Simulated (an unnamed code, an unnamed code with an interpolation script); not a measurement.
# Settings in Wannier-interpolated G0W0: LuVO4 (I4_1/amd)

How do the Wannier model and the GW settings move the interpolated bands of LuVO4 (I4_1/amd)?

Method: maximally localised Wannier functions, LDA, plane waves, PAW; PAW set soft_1, in the unnamed code.

In doubt: one-shot GW on d or f shells is unsure (steps 3, 4, 5), so the values of those runs are not to be relied on.

**1. Set-up**

The structure is tetragonal, space group I4_1/amd (No. 141). The conventional cell has a = 7.023 Å, b = 7.023 Å, c = 6.231 Å, α = 90.00°, β = 90.00°, γ = 90.00°. Nearest to Lu lie 8 O at 2.26 to 2.43 Å. V has 4 O at 1.69 Å nearest. Nearest to O lie 1 V at 1.69 Å and 2 Lu at 2.26 to 2.43 Å. Farther neighbours and most contacts between anions are not listed.

The cell and positions come from the Crystallography Open Database and are kept as given unless a step says otherwise. Spin-orbit coupling is left out unless a step names it.

**2. Wannier model on 8×8×8**

Localised functions give a small Hamiltonian that interpolates between mesh points at no cost.

input.yaml reads:

```yaml
crystal:
  lattice:
    - [-3.5115, 3.5115, 3.11525]
    - [3.5115, -3.5115, 3.11525]
    - [3.5115, 3.5115, -3.11525]
  atoms:
    - { symbol: Lu, position: [0.75, 0.25, 0.5] }
    - { symbol: Lu, position: [0.0, 0.0, 0.0] }
    - { symbol: V, position: [0.5, 0.5, 0.0] }
    - { symbol: V, position: [0.25, 0.75, 0.5] }
    - { symbol: O, position: [0.5151, 0.3289, 0.1862] }
    - { symbol: O, position: [0.0789, 0.3927, 0.3138] }
    - { symbol: O, position: [0.1427, 0.3289, 0.8138] }
    - { symbol: O, position: [0.0789, 0.7651, 0.6862] }
    - { symbol: O, position: [0.2349, 0.9211, 0.3138] }
    - { symbol: O, position: [0.6711, 0.4849, 0.8138] }
    - { symbol: O, position: [0.6073, 0.9211, 0.6862] }
    - { symbol: O, position: [0.6711, 0.8573, 0.1862] }
kpoints:
  mp_grid: { grid: [4, 4, 4] }
hamiltonian:
  xc: lda
  pseudopotentials: { kind: paw, paw: { folder: soft_1 }, xc_functional: pbe }
scf:
  occupations: { method: fixed }
  n_extra_bands: 81
output:
  wannier:
    kmesh: [8, 8, 8]
    projections:
      - { species: Lu, l: f, shell: 4 }
      - { species: O, l: p, shell: 2 }
      - { species: V, l: d, shell: 3 }
    minimise: true
    write_hr: true
    seedname: w
    conv_tol: 1.0e-06
    max_iter: 20000
    stability_check: false
    disentanglement:
      window: [2.63, 15.86]
      frozen_window: [2.63, 12.86]
      conv_tol: 1.0e-08
```

Started as:

```sh
$ dft run input.yaml --threads 4 --pin off --max-ram 18432MiB --backend cpu --events-out ev --progress --plain --runs-dir out
```

Numbers of over 12 decimals in the logs are rounded to 6 here.

Output:

```text
Lu: projections on atomic orbitals take those of the free atom [Kr 4d10] 4f14 5s2 5p6 5d1 6s2, of charge +0.00 (hamiltonian.pseudopotentials.projection_atoms); the dataset's partial waves leave at most 4.6e-5 of an orbital's norm unspanned inside its sphere
scf.n_extra_bands = 81 over 62 filled bands (N_el = 124.0): the run solves 143 bands
Engine: dft, aarch64-unknown-linux-gnu
Pseudopotentials: kind: paw
Pseudopotential: Lu, paw, valence charge 25, recommended cutoff 420 eV (normal), soft_1/Lu.paw
Pseudopotential: V, paw, valence charge 13, recommended cutoff 420 eV (normal), soft_1/V.paw
Pseudopotential: O, paw, valence charge 6, recommended cutoff 420 eV (normal), soft_1/O.paw
Functional definition: SPW92
  exchange = slater_x
  correlation = pw_c
Crystal: 12 atoms, lattice volume = 153.652 Å³
Basis set: ecut = 420 eV, 3031 PW (Γ)
Bands: 143, of which v1, the nominal top of the filled ones, is band 62 counted from 1 (61 counted from 0)
Symmetry: 16 space group operations
Space group: I41/amd (ITA 141), of the structure as read, at distance tolerance 5.4e-5 Å
k-points: 13 of 64
Non-local potential: Lu, projectors of the file, l = 0: 3, l = 1: 2, l = 2: 2, l = 3: 3
Non-local potential: V, projectors of the file, l = 0: 3, l = 1: 2, l = 2: 3, l = 3: 1
Non-local potential: O, projectors of the file, l = 0: 2, l = 1: 2, l = 2: 1
PAW form: soft (Blöchl's): semilocal exchange-correlation on the pseudo side does not see the compensation charge
PAW frozen core: Lu, regenerated for the run's functional, and the local potential with it (the file was generated under x = pbe(κ = 0.804, μ = 0.219515), c = pbe(β = 0.066725))
PAW frozen core: V, regenerated for the run's functional, and the local potential with it (the file was generated under x = pbe(κ = 0.804, μ = 0.219515), c = pbe(β = 0.066725))
PAW frozen core: O, regenerated for the run's functional, and the local potential with it (the file was generated under x = pbe(κ = 0.804, μ = 0.219515), c = pbe(β = 0.066725))
PAW one-centre angular grid: Lu, 590 points (default); XC on 64 Gauss nodes
PAW one-centre angular grid: V, 590 points (default); XC on 64 Gauss nodes
PAW one-centre angular grid: O, 110 points (default); XC on 64 Gauss nodes
Initial density: superposition of atomic densities (chi_scale 0.1, normalization cell, long waves kept (reshape's long-wave potential 0.02 eV rms))
Initial wavefunctions: pseudopotential atomic-orbital guess
Functional: x = slater, c = lda
SCF iter   1: F=—  HF=-39172.121966 eV  |F-HF|=—  |Δ(HF+E_count)|=         —  Δρ=9.46e-2  dr2=1.65e1  ethr=3.10e-3  ⟨swp⟩=4.8  Hψ=6621  notcnv=0  defer=1009
[...]
E_local      = -20480.793674  (includes V_loc(G=0)·N_el)
  E_nonlocal   = 1984.948816
  E_hartree    = 8398.693140
  E_xc         = -1201.606537
  E_vxc        = -1516.336794  (∫ρ·V_xc dr)
  E_paw        = -17720.605968  (= ΣΔE_a)
  E_vpaw       = -231.866109  (= ΣTr[D̂ρ^β])
  E_aug_tail   = 0.008946  (compensation charges beyond the density's cutoff)
  E_ewald      = -12915.726853
  E_core_change = 6.104212  (= ΣΔE_core)
  E_smearing   = -0.000000  (= −TS)
  E_closure    = -0.000000  (closes the sum)
  Σ components = -39166.070078   (vs F -39166.070078, Δ=0.00e0)
--- Band table (eV; the first three rows and the last of 13) ---
  k-point 0: bands = [... 58 lower, 7.1426, 7.1623, 7.1623, 7.4815, 10.4594, 11.0926, 11.5162, 11.5274, ... 77 higher]
  k-point 1: bands = [... 58 lower, 6.9584, 7.0326, 7.1917, 7.3792, 10.7462, 11.1215, 11.3726, 11.6099, ... 77 higher]
  k-point 2: bands = [... 58 lower, 6.7814, 6.7814, 7.2130, 7.2130, 11.1506, 11.1506, 11.4213, 11.4213, ... 77 higher]
  k-point 12: bands = [... 58 lower, 6.8344, 6.8344, 6.9562, 6.9562, 11.2367, 11.2367, 11.6168, 11.6168, ... 77 higher]
Wannier search: line search 1 of at most 20000: gauge-dependent spread (as the search counts it) 1.4282061 Å², largest recent change 7.3e-2 Å² against conv_tol 1.0e-6 Å², 0 stops escaped
Wannier search: line search 100 of at most 20000: gauge-dependent spread (as the search counts it) 1.1633653 Å², largest recent change 4.9e-5 Å² against conv_tol 1.0e-6 Å², 0 stops escaped
Wannier search: line search 200 of at most 20000: gauge-dependent spread (as the search counts it) 1.1591143 Å², largest recent change 3.9e-5 Å² against conv_tol 1.0e-6 Å², 0 stops escaped
Wannier search: line search 300 of at most 20000: gauge-dependent spread (as the search counts it) 1.1552927 Å², largest recent change 3.9e-5 Å² against conv_tol 1.0e-6 Å², 0 stops escaped
Wannier search: line search 400 of at most 20000: gauge-dependent spread (as the search counts it) 1.1519097 Å², largest recent change 3.5e-5 Å² against conv_tol 1.0e-6 Å², 0 stops escaped
Wannier search: line search 500 of at most 20000: gauge-dependent spread (as the search counts it) 1.1489598 Å², largest recent change 2.7e-5 Å² against conv_tol 1.0e-6 Å², 0 stops escaped
Wannier search: line search 600 of at most 20000: gauge-dependent spread (as the search counts it) 1.1463988 Å², largest recent change 2.6e-5 Å² against conv_tol 1.0e-6 Å², 0 stops escaped
Wannier search: line search 700 of at most 20000: gauge-dependent spread (as the search counts it) 1.1442043 Å², largest recent change 2.2e-5 Å² against conv_tol 1.0e-6 Å², 0 stops escaped
[...]
Wannier search: line search 1900 of at most 20000: gauge-dependent spread (as the search counts it) 1.1342211 Å², largest recent change 2.3e-6 Å² against conv_tol 1.0e-6 Å², 0 stops escaped
Wannier search: line search 2000 of at most 20000: gauge-dependent spread (as the search counts it) 1.1340286 Å², largest recent change 1.7e-6 Å² against conv_tol 1.0e-6 Å², 0 stops escaped
Wannier search: line search 2100 of at most 20000: gauge-dependent spread (as the search counts it) 1.1338705 Å², largest recent change 1.6e-6 Å² against conv_tol 1.0e-6 Å², 0 stops escaped
Wannier search: line search 2200 of at most 20000: gauge-dependent spread (as the search counts it) 1.1337415 Å², largest recent change 1.3e-6 Å² against conv_tol 1.0e-6 Å², 0 stops escaped
[key lines of the parts left out:]
SCF converged after 11 iterations
Free energy (F): -39166.070078 eV
Fermi energy:    7.481525 eV
```

The job ended after 8.2 min (4 threads of Arm Neoverse V1, shared host; peak memory 5.3 GiB).

Reading the cycles: dr2 is the Hartree energy of the density residual (eV), the measure of convergence; HF is the Harris–Foulkes estimate of the energy, which meets the free energy F at convergence.

Numbers from this step:

| Item | Value |
| --- | --- |
| gauge-invariant spread | 35.95 Å² |
| diagonal spread | 0.006098 Å² |
| off-diagonal spread | 1.128 Å² |
| total spread | 37.08 Å² |
| least projectability | 0.6422 |
| localisation steps | 2265 |
| disentanglement steps | 86 |
| r.m.s. interpolation error | 7.25e-5 eV |
| r.m.s. error near the gap | 8.18e-5 eV |

Near the gap the model misses directly solved bands by 0.1 meV r.m.s. and by 1 meV at most in the window tested. This tests the starting bands, not the corrections carried with them.

**3. G0W0: 4×4×4 mesh, 640 empty bands, screening to 150 eV, PAW set soft_1 files**

Now the one-shot GW correction: screening in the RPA, then the self-energy of the levels asked for.

This step: G0W0 on LDA, plane waves, PAW; PAW set soft_1.

input.yaml, the sections that differ from step 2:

```yaml
scf:
  occupations: { method: fixed }
gw:
  n_empty_bands: 640
  ecut_chi: 150.0
  qp_bands: [v38, c8]
  screening: { model: contour_deformation }
# crystal, kpoints, hamiltonian: as in step 2
# output: removed
```

Output:

```text
[...]
Crystal: 12 atoms, lattice volume = 153.652 Å³
Basis set: ecut = 420 eV, 3031 PW (Γ)
Bands: 75, of which v1, the nominal top of the filled ones, is band 62 counted from 1 (61 counted from 0)
[... 1 set-up line as in the run before ...]
[...]
k-points: 13 of 64
[...]
12    54      5.8773   -63.7324     9.7948   -51.8567  0.7297     3.6954     3.7964  root ?
[...]
12    67     12.4815   -16.4482    -5.8687   -24.0690  0.7426    14.2892    14.2337  root
    12    68     12.4815   -16.4482    -5.8687   -24.0690  0.7426    14.2892    14.2337  root
    12    69     12.8554   -16.0464    -5.7253   -23.4968  0.7502    14.6332    14.5805  root
    12    70     12.8554   -16.0464    -5.7253   -23.4968  0.7502    14.6332    14.5805  root
[key lines of the parts left out:]
SCF converged after 12 iterations
Free energy (F): -39166.070078 eV
Fermi energy:    7.481562 eV
```

The job ended after 85 min (4 threads; peak memory 3.5 GiB).

The G0W0 gap on the mesh is 5.244 eV.

**4. G0W0: 2×2×2 mesh, 640 empty bands, screening to 150 eV, PAW set soft_1 files**

Changes to input.yaml since step 3:

```diff
@@ -19,3 +19,3 @@
 kpoints:
-  mp_grid: { grid: [4, 4, 4] }
+  mp_grid: { grid: [2, 2, 2] }
 hamiltonian:
```

Output:

```text
[...]
Crystal: 12 atoms, lattice volume = 153.652 Å³
Basis set: ecut = 420 eV, 3031 PW (Γ)
Bands: 75, of which v1, the nominal top of the filled ones, is band 62 counted from 1 (61 counted from 0)
[... 1 set-up line as in the run before ...]
[...]
k-points: 4 of 8
[...]
3    54      5.8767   -63.7099     9.8116   -51.8188  0.7291     3.6916     3.7972  root ?
[...]
3    67     12.4812   -16.4078    -5.9132   -24.0696  0.7416    14.2872    14.2298  root
     3    68     12.4812   -16.4078    -5.9132   -24.0696  0.7416    14.2872    14.2298  root
     3    69     12.8548   -16.0033    -5.7728   -23.4973  0.7493    14.6288    14.5760  root
     3    70     12.8548   -16.0033    -5.7728   -23.4973  0.7493    14.6288    14.5760  root
[key lines of the parts left out:]
SCF converged after 12 iterations
Free energy (F): -39166.062242 eV
Fermi energy:    7.483542 eV
```

The job ended after 4.3 min (4 threads; peak memory 3.3 GiB; 17 min of CPU time).

The G0W0 gap on the mesh is 5.243 eV.

**5. G0W0: 4×4×4 mesh, 297 empty bands, screening to 90 eV, PAW set soft_1 files**

Changes to input.yaml since step 4:

```diff
@@ -19,3 +19,3 @@
 kpoints:
-  mp_grid: { grid: [2, 2, 2] }
+  mp_grid: { grid: [4, 4, 4] }
 hamiltonian:
@@ -26,4 +26,4 @@
 gw:
-  n_empty_bands: 640
-  ecut_chi: 150.0
+  n_empty_bands: 297
+  ecut_chi: 90
   qp_bands: [v38, c8]
```

Output:

```text
[...]
Crystal: 12 atoms, lattice volume = 153.652 Å³
Basis set: ecut = 420 eV, 3031 PW (Γ)
Bands: 75, of which v1, the nominal top of the filled ones, is band 62 counted from 1 (61 counted from 0)
[... 1 set-up line as in the run before ...]
[...]
k-points: 13 of 64
[...]
12    54      5.8773   -63.7324     9.3192   -51.8567  0.7331     3.1469     3.3208  root ?
[...]
12    67     12.4815   -16.4482    -5.6049   -24.0690  0.7471    14.5739    14.4974  root
    12    68     12.4815   -16.4482    -5.6049   -24.0690  0.7471    14.5739    14.4974  root
    12    69     12.8554   -16.0464    -5.4673   -23.4968  0.7545    14.9108    14.8385  root
    12    70     12.8554   -16.0464    -5.4673   -23.4968  0.7545    14.9108    14.8385  root
[key lines of the parts left out:]
SCF converged after 12 iterations
Free energy (F): -39166.070078 eV
Fermi energy:    7.481562 eV
```

The job ended after 16 min (4 threads; peak memory 1.5 GiB).

The G0W0 gap on the mesh is 5.267 eV.

**6. Interpolated results**

Times are wall times on 4 threads of Arm Neoverse V1, shared host, good to a factor of about two.

| GW mesh | empty bands | cutoff (eV) | frequency | gap on mesh (eV) | gap over zone (eV) | direct gap (eV) | valence width (eV) | GW time |
| --- | --- | --- | --- | --- | --- | --- | --- | --- |
| 4×4×4 | 640 | 150 | contour deformation | 5.244 | 5.214 | 5.244 | 4.640 | 85 min |
| 2×2×2 | 640 | 150 | contour deformation | 5.243 | 5.237 | 5.246 | 4.575 | 4.3 min |
| 4×4×4 | 297 | 90 | contour deformation | 5.267 | 5.214 | 5.267 | 4.729 | 16 min |

**7. Results**

| Property | Result |
| --- | --- |
| 4×4×4 mesh, 640 empty bands, screening to 150 eV, PAW set soft_1 files | 5.21 eV |
| 2×2×2 mesh, 640 empty bands, screening to 150 eV, PAW set soft_1 files | 5.24 eV |
| 4×4×4 mesh, 297 empty bands, screening to 90 eV, PAW set soft_1 files | 5.21 eV |

**Reading.** The largest change, +0.02 eV in the gap over the zone, comes with 2×2×2 mesh, 640 empty bands, screening to 150 eV, PAW set soft_1 files. The first run is a reference, not a converged one, and where a row moves several settings no single cause can be named. Rows on another GW mesh add that mesh's corrections to the bands of the one model. With 2×2×2 mesh, 640 empty bands, screening to 150 eV, PAW set soft_1 files the gap over the zone moves by +0.02 eV and that on the mesh by −0.001 eV. With 4×4×4 mesh, 297 empty bands, screening to 90 eV, PAW set soft_1 files the gap over the zone moves by +0.00 eV and that on the mesh by +0.02 eV. Gaps over the zone and on the mesh differ where an edge lies off the mesh, or where a GW run starts from another density: the starting gap over the zone is 2.978 eV, on the GW meshes it is 2.978 eV and 2.975 eV. The runs have no spin polarisation. For a closed low-spin shell that is the natural state; where a d or f shell is open it is a constraint, and the gap is then not the crystal's own. The many-body steps are scalar-relativistic: spin-orbit coupling is not in them.

[Paths, hosts, dates, memory and timing lines, banners, echoed tables and standing remarks are left out of the program output.]

[Logs are printed without paths, hosts, clocks, repeated set-up lines and the standing remarks that a program may print on its own settings, such as how far it seeks lower states.]

[Runs of the session that timed out or met a known fault of the program may be left out.]

[Hosts, paths, dates, database ids (printed as entryN), source tags and the programs' standing remarks are cut or masked in the printed files.]
